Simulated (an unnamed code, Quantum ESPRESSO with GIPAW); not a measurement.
## LaF3 (Fluocerite-(La)): NMR parameters from first principles

Aim: the magnetic shielding tensor of every site in LaF3 (Fluocerite-(La)) and the field gradients at its nuclei.

What was measured: 139La quadrupolar coupling 15.9 MHz, 139La asymmetry η_Q 0.82, 139La quadrupolar coupling 16 MHz and 139La asymmetry η_Q 0.81, in “NMR parameters in alkali, alkaline earth and rare earth fluorides from first principle calculations” (2011; arXiv:1105.1645), quoting earlier work. Signs of C_Q are not measured. The 19F shift of F(3) is -23.6 ppm against CFCl3, in “NMR parameters in alkali, alkaline earth and rare earth fluorides from first principle calculations” (2011; arXiv:1105.1645). The 19F shift of F(2) is 25.3 ppm against CFCl3, in “NMR parameters in alkali, alkaline earth and rare earth fluorides from first principle calculations” (2011; arXiv:1105.1645). The 19F shift of F(1) is 16.9 ppm against CFCl3, in “NMR parameters in alkali, alkaline earth and rare earth fluorides from first principle calculations” (2011; arXiv:1105.1645).

Main program and level: Quantum ESPRESSO with GIPAW 8.0dev (patched build); DFT, PBEsol, plane-wave PAW (pslibrary 1.0.0 recipes), scalar-relativistic, GIPAW; a patched development version of the program.

This is a report of a sequence of runs, with most program output left out.

## 1. The starting structure

The structure is trigonal, space group P-3c1 (No. 165). Conventional cell: a = 7.190 Å, b = 7.190 Å, c = 7.367 Å, α = 90.00°, β = 90.00°, γ = 120.00°. Nearest to La lie 11 F at 2.41 to 3.06 Å. F has 3 La at 2.47 Å nearest. F has 3 La at 2.41 Å nearest. Nearest to F lie 4 La at 2.46 to 3.06 Å. Farther neighbours and most contacts between anions are not listed.

The cell is an entry of the Crystallography Open Database.

This structure had its atoms relaxed beforehand (DFT, PBEsol, plane-wave PAW, default files (PAW set soft_2), scalar-relativistic, the unnamed code), starting from the database entry, since shieldings follow bond lengths closely.

## 2. Self-consistent run

The shielding is a linear response of the occupied states, which this run provides. It is converged far beyond what an energy needs, since the response uses the wavefunctions themselves. No empty states are asked for: the response is solved without them. The mesh has a spacing of 0.43 Å⁻¹ at most. The PAW files were made with ld1.x from the pslibrary 1.0.0 recipes, with GIPAW reconstruction switched on (the recipe of F slightly mended, as the packaged one fails to give a sound file).

File scf.in:

```
&control
  calculation = 'scf'
  prefix = 'x'
  outdir = './tmp/'
  pseudo_dir = './'
/
&system
  ibrav = 0
  nat = 24
  ntyp = 2
  ecutwfc = 85
  ecutrho = 540
  nbnd = 96
/
&electrons
  conv_thr = 1.0d-10
  mixing_beta = 0.7
  electron_maxstep = 100
/
ATOMIC_SPECIES
  La 138.905 La.pbesol-spfn-kjpaw_psl.1.0.0-gipaw.UPF
  F 18.998 F.pbesol-n-kjpaw_psl.1.0.0-gipaw.UPF
CELL_PARAMETERS angstrom
  7.19000000 0.00000000 0.00000000
  -3.59500000 6.22672265 0.00000000
  0.00000000 0.00000000 7.36700000
ATOMIC_POSITIONS crystal
  La 0.65690805 0.65690805 0.75000000
  La 0.00000000 0.34309195 0.75000000
  La 0.34309195 0.00000000 0.75000000
  La 0.34309195 0.34309195 0.25000000
  La -0.00000000 0.65690805 0.25000000
  La 0.65690805 0.00000000 0.25000000
  F 0.00000000 0.00000000 0.75000000
  F 0.00000000 0.00000000 0.25000000
  F 0.33333333 0.66666667 0.68534361
  F 0.66666667 0.33333333 0.81465639
  F 0.66666667 0.33333333 0.31465639
  F 0.33333333 0.66666667 0.18534361
  F 0.37073058 0.31054150 0.58033681
  F 0.68945850 0.06018908 0.58033681
  F 0.93981092 0.62926942 0.58033681
  F 0.31054150 0.37073058 0.91966319
  F 0.06018908 0.68945850 0.91966319
  F 0.62926942 0.93981092 0.91966319
  F 0.62926942 0.68945850 0.41966319
  F 0.31054150 0.93981092 0.41966319
  F 0.06018908 0.37073058 0.41966319
  F 0.68945850 0.62926942 0.08033681
  F 0.93981092 0.31054150 0.08033681
  F 0.37073058 0.06018908 0.08033681
K_POINTS automatic
  3 3 2 0 0 0
```

On the command line:

```sh
$ mpirun -np 8 pw.x -nk 4 -in scf.in > scf.out
```

It converged in 15 cycles to an estimated accuracy of 2e-12 Ry, on 6 irreducible k-points.

## 3. Shieldings

The job finds the current that a weak uniform field induces (applied as a long wave, q_gipaw) and the field that this current makes at each nucleus. On atoms with p or d valence electrons much of the paramagnetic part arises close to the nucleus, where the PAW partial waves rebuild the true states. pawproj makes the reconstruction use the PAW data sets' own projectors.

File nmr.in:

```
&inputgipaw
  job = 'nmr'
  prefix = 'x'
  tmp_dir = './tmp/'
  restart_mode = 'from_scratch'
  verbosity = 'low'
  q_gipaw = 0.01
  spline_ps = .true.
  conv_threshold = 1.0d-14
  use_nmr_macroscopic_shape = .false.
  pawproj(1) = .true.
  pawproj(2) = .true.
/
```

On the command line:

```sh
$ mpirun -np 8 gipaw.x -in nmr.in > nmr.out
```

Hardware: 8 MPI ranks.

The f-sum rule is met to 0.088 of 188.2 (0.05 %). Converged shieldings require that this miss be small, but a small miss does not prove them. gipaw.x warns that with these symmetry operations the susceptibility and the shape term are unreliable; the other terms are not touched.

From the symmetric part of each tensor, with principal values σ11 ≤ σ22 ≤ σ33: σ_iso is their mean, the span is σ33 − σ11 and the skew 3(σ_iso − σ22)/span. (gipaw.x prints an anisotropy in another convention.)

| site | atom no. | atoms in cell | σ_iso (ppm) | span (ppm) | skew |
| --- | --- | --- | --- | --- | --- |
| La | 1 | 6 | 4566 | 80 | 0.08 |
| F(1) | 7 | 2 | 29.0 | 136.4 | -1.00 |
| F(2) | 9 | 4 | 10.3 | 157.1 | -1.00 |
| F(3) | 13 | 12 | 71.1 | 197.5 | 0.16 |

The macroscopic shape term is switched off. For a spherical sample the valence susceptibility of this run would add about 6 ppm to every site, a rough estimate, since the susceptibility converges slowly and lacks part of the PAW terms, above all in hexagonal and trigonal cells. Differences within the crystal don't depend on it, but shieldings of different compounds can't be compared to better than a few ppm without it.

An axis of order three or more runs through F(1) and F(2), so two principal values coincide and the skew is ±1. In this run the largest span is that of F(3) (site symmetry 1), with principal values -22.5, 60.7 and 175.0 ppm.

## 4. Quadrupolar couplings

139La has a quadrupole moment, which couples to the field gradient and broadens the lines. The gradient is a property of the ground-state density and needs no response; it is taken from a second code that counts the whole PAW charge. C_Q = eQV_zz/h, with Q = 0.206 barn for 139La.

This step: DFT, PBEsol, plane-wave PAW, default files (PAW set soft_2), scalar-relativistic, field gradients (unnamed code), on the same atoms.

File input.yaml:

```yaml
crystal:
  lattice:
    - [7.19, 0.0, 0.0]
    - [-3.595, 6.2267226532, 0.0]
    - [0.0, 0.0, 7.367]
  atoms:
    - { symbol: La, position: [0.6569080462, 0.6569080462, 0.75] }
    - { symbol: La, position: [0.0, 0.3430919538, 0.75] }
    - { symbol: La, position: [0.3430919538, 0.0, 0.75] }
    - { symbol: La, position: [0.3430919538, 0.3430919538, 0.25] }
    - { symbol: La, position: [0.0, 0.6569080462, 0.25] }
    - { symbol: La, position: [0.6569080462, 0.0, 0.25] }
    - { symbol: F, position: [0.0, 0.0, 0.75] }
    - { symbol: F, position: [0.0, 0.0, 0.25] }
    - { symbol: F, position: [0.3333333333, 0.6666666667, 0.6853436056] }
    - { symbol: F, position: [0.6666666667, 0.3333333333, 0.8146563944] }
    - { symbol: F, position: [0.6666666667, 0.3333333333, 0.3146563944] }
    - { symbol: F, position: [0.3333333333, 0.6666666667, 0.1853436056] }
    - { symbol: F, position: [0.3707305752, 0.3105414965, 0.5803368127] }
    - { symbol: F, position: [0.6894585035, 0.0601890787, 0.5803368127] }
    - { symbol: F, position: [0.9398109213, 0.6292694248, 0.5803368127] }
    - { symbol: F, position: [0.3105414965, 0.3707305752, 0.9196631873] }
    - { symbol: F, position: [0.0601890787, 0.6894585035, 0.9196631873] }
    - { symbol: F, position: [0.6292694248, 0.9398109213, 0.9196631873] }
    - { symbol: F, position: [0.6292694248, 0.6894585035, 0.4196631873] }
    - { symbol: F, position: [0.3105414965, 0.9398109213, 0.4196631873] }
    - { symbol: F, position: [0.0601890787, 0.3707305752, 0.4196631873] }
    - { symbol: F, position: [0.6894585035, 0.6292694248, 0.0803368127] }
    - { symbol: F, position: [0.9398109213, 0.3105414965, 0.0803368127] }
    - { symbol: F, position: [0.3707305752, 0.0601890787, 0.0803368127] }
kpoints:
  mp_grid: { grid: [3, 3, 3] }
scf:
  occupations: { method: fixed }
hamiltonian:
  xc: pbesol
output:
  forces: false
  stress: false
  efg: { quadrupole_moments_barn: { La: 0.206 } }
  write_density: true
  write_potential: true
  elf: true
  volumetric_format: npy
```

On the command line:

```sh
$ dft run input.yaml --threads 8 --pin off --max-ram 16384MiB --backend cpu --events-out ev --progress --plain --runs-dir out
```

The job ended after 3 s (8 threads; peak memory 1.5 GiB; 19 s of CPU time).

gipaw.x (job efg) gives them too; on PAW files it lacks the augmentation charge of neighbouring atoms. V_zz in 10²¹ V/m²:

| site | unnamed code | gipaw.x | η_Q, first | η_Q, second |
| --- | --- | --- | --- | --- |
| La | -4.199 | -4.163 | 0.71 | 0.70 |
| F(1) | -2.719 | -2.226 | 0.00 | 0.00 |
| F(2) | -3.741 | -3.220 | 0.00 | 0.00 |
| F(3) | -2.205 | -1.856 | 0.41 | 0.32 |

Among gradients over 0.05 the ratio is farthest from one on F(1), by 18 %; the first column is used below.

Among nuclei of half-integer spin the second-order effect is largest for 139La on La (spin 7/2, C_Q -20.92 MHz): at 9.4 T it moves the centre of gravity of the MAS line by -402 ppm from δ_iso, and by a quarter of that at twice the field, by δ_Q = −(3/40)(C_Q/ν0)²(1 + η²/3)[I(I+1) − 3/4]/[I²(2I−1)²] × 10⁶ ppm with ν0 = 57.0 MHz.

## 5. Sites, surroundings and shifts

Covalently bonded atoms count as neighbours within 1.18 times the sum of their radii. Otherwise a cation's neighbours lie within 1.2 times its shortest bond (1.3 for large cations, each anion's radius taken off where they differ), and an anion's are the cations that count it.

| site | atom no. | atoms in cell | surroundings | bonds (Å) | σ_iso (ppm) | C_Q (MHz) | η_Q |
| --- | --- | --- | --- | --- | --- | --- | --- |
| La | 1 | 6 | LaF11 | 2.41 to 3.06 | 4566 | -20.9 | 0.71 |
| F(1) | 7 | 2 | bound to La3 | 2.467 | 29.0 | - | - |
| F(2) | 9 | 4 | bound to La3 | 2.410 | 10.3 | - | - |
| F(3) | 13 | 12 | bound to La4 | 2.46 to 3.06 | 71.1 | - | - |

By surroundings the F shieldings are 3-coordinate: 10.3 to 29.0; 4-coordinate: 71.1 ppm.

Simulated spectrum: 19F MAS at 62.5 kHz, 7.05 T (282.5 MHz), lines broadened by 2 ppm; the axis counts ppm from the isotropic position of F(3), as −Δσ; rigid lattice, with dipolar and J couplings left out. Its lines over 1.5 % of the strongest:

| offset (ppm) | area |
| --- | --- |
| 221.2 | 0.02 |
| 60.8 | 0.34 |
| 42.0 | 0.17 |
| 0.0 | 1.00 |
| -221.2 | 0.02 |

Spinning sidebands lie 221.2 ppm apart.

At this broadening the 3 isotropic lines are resolved; in a real sample the residual dipolar coupling among these abundant spins may hide that.

Simulated spectrum: 139La static powder, 7.05 T (42.7 MHz), central transition to second order, lines broadened by 104 ppm; the axis counts ppm from the isotropic position of La, as −Δσ; rigid lattice, with dipolar and J couplings and satellite transitions left out.

(offset (ppm), intensity): (2362, 0.00), (2162, 0.00), (1961, 0.00), (1760, 0.08), (1575, 0.27), (1374, 0.29), (1174, 0.32), (988, 0.35), (788, 0.42), (587, 0.90), (525, 1.00), (402, 0.75), (201, 0.72), (0, 0.71), (-200, 0.72), (-386, 0.76), (-586, 0.96), (-602, 0.97), (-787, 0.73), (-972, 0.63), (-1173, 0.55), (-1374, 0.50), (-1559, 0.47), (-1760, 0.44), (-1960, 0.40), (-2161, 0.39), (-2346, 0.38), (-2547, 0.36), (-2748, 0.34), (-2933, 0.33), (-3134, 0.32), (-3334, 0.30), (-3520, 0.07), (-3720, 0.00), (-3921, 0.00), (-4106, 0.00)

Most prominent maxima (ppm: height): 525: 1.00, -602: 0.97.

## 6. Calculated and measured

| quantity | site | measured | calculated | difference |
| --- | --- | --- | --- | --- |
| 139La quadrupolar coupling (MHz) | La | 15.9 | 20.92 | +5.02 |
| 139La asymmetry η_Q () | La | 0.82 | 0.71 | -0.11 |
| 139La quadrupolar coupling (MHz) | La | 16 | 20.92 | +4.92 |
| 139La asymmetry η_Q () | La | 0.81 | 0.71 | -0.10 |

Without a fitted line the measured shift still tests the calculation: for an exact theory σ + δ is one number for all compounds of a nucleus, up to the shape term, which is left out of σ and differs by some ppm between compounds.

| nucleus, site | σ_iso (ppm) | measured δ (ppm) | σ + δ (ppm) | σ + δ of other compounds, same level |
| --- | --- | --- | --- | --- |
| 19F, F(3) | 71.1 | -23.6 | 47.5 | ScF3 48.2, CaF2 95.3 |
| 19F, F(2) | 10.3 | 25.3 | 35.6 | ScF3 48.2, CaF2 95.3 |
| 19F, F(1) | 29.0 | 16.9 | 45.9 | ScF3 48.2, CaF2 95.3 |

## 7. Summary of results

| Quantity | Value |
| --- | --- |
| 19F shielding without shape term | 10.3, 29.0, 71.1 ppm |
| 139La shielding without shape term | 4566 ppm |
| 139La size of C_Q | 20.92 MHz |

What this shows: 19F has 3 sites, in the ratio 2:1:6: F(2) (bound to La3) at a shielding of 10.3, F(1) (bound to La3) at a shielding of 29.0 and F(3) (bound to La4) at a shielding of 71.1 ppm, shape term left out. A shift needs a reference, δ = σ_ref − σ, fixed on measured compounds; for 19F of this kind at this level too few were at hand, or they scattered too widely about a line, so none is given. For 19F, σ + δ is 47.5 ppm here and 71.7 ppm on average over 2 other sites: with that reference and slope one the shift would be off by +24.2 ppm. For 19F, σ + δ is 35.6 ppm here and 71.7 ppm on average over 2 other sites: with that reference and slope one the shift would be off by +36.1 ppm. For 19F, σ + δ is 45.9 ppm here and 71.7 ppm on average over 2 other sites: with that reference and slope one the shift would be off by +25.8 ppm. The couplings are off by up to 31.6 %. The cause was not traced; the calculation is for static atoms, and field gradients are sensitive to small errors of the structure. No sound run at another cutoff or mesh is at hand, so convergence rests on the f-sum rule and on experience with these files. Spin-orbit coupling is missing, which matters for La; it can also move field gradients at such atoms, by some per cent and up to a factor of two. Semilocal functionals place the empty 4f states of La too low, which is known to deshield neighbouring F too much. The scalar-relativistic files are used with non-relativistic response operators, which weighs most on the heavy atoms' own shieldings. This build of gipaw.x prints that it is not audited and that its numbers are no references by themselves. It also reports spline_ps as false although the input sets it; why was not traced. Without spin-orbit coupling, gradients at and beside the heavy atoms are unsure.

[Logs are printed without paths, hosts, clocks, repeated set-up lines and the standing remarks that a program may print on its own settings, such as how far it seeks lower states.]

[Hosts, paths, dates, database ids (printed as entryN), source tags and the programs' standing remarks are cut or masked in the printed files.]

[Where no reference line passes its bar on scatter, no shift is given, so a measured shift of this compound may stand uncompared.]
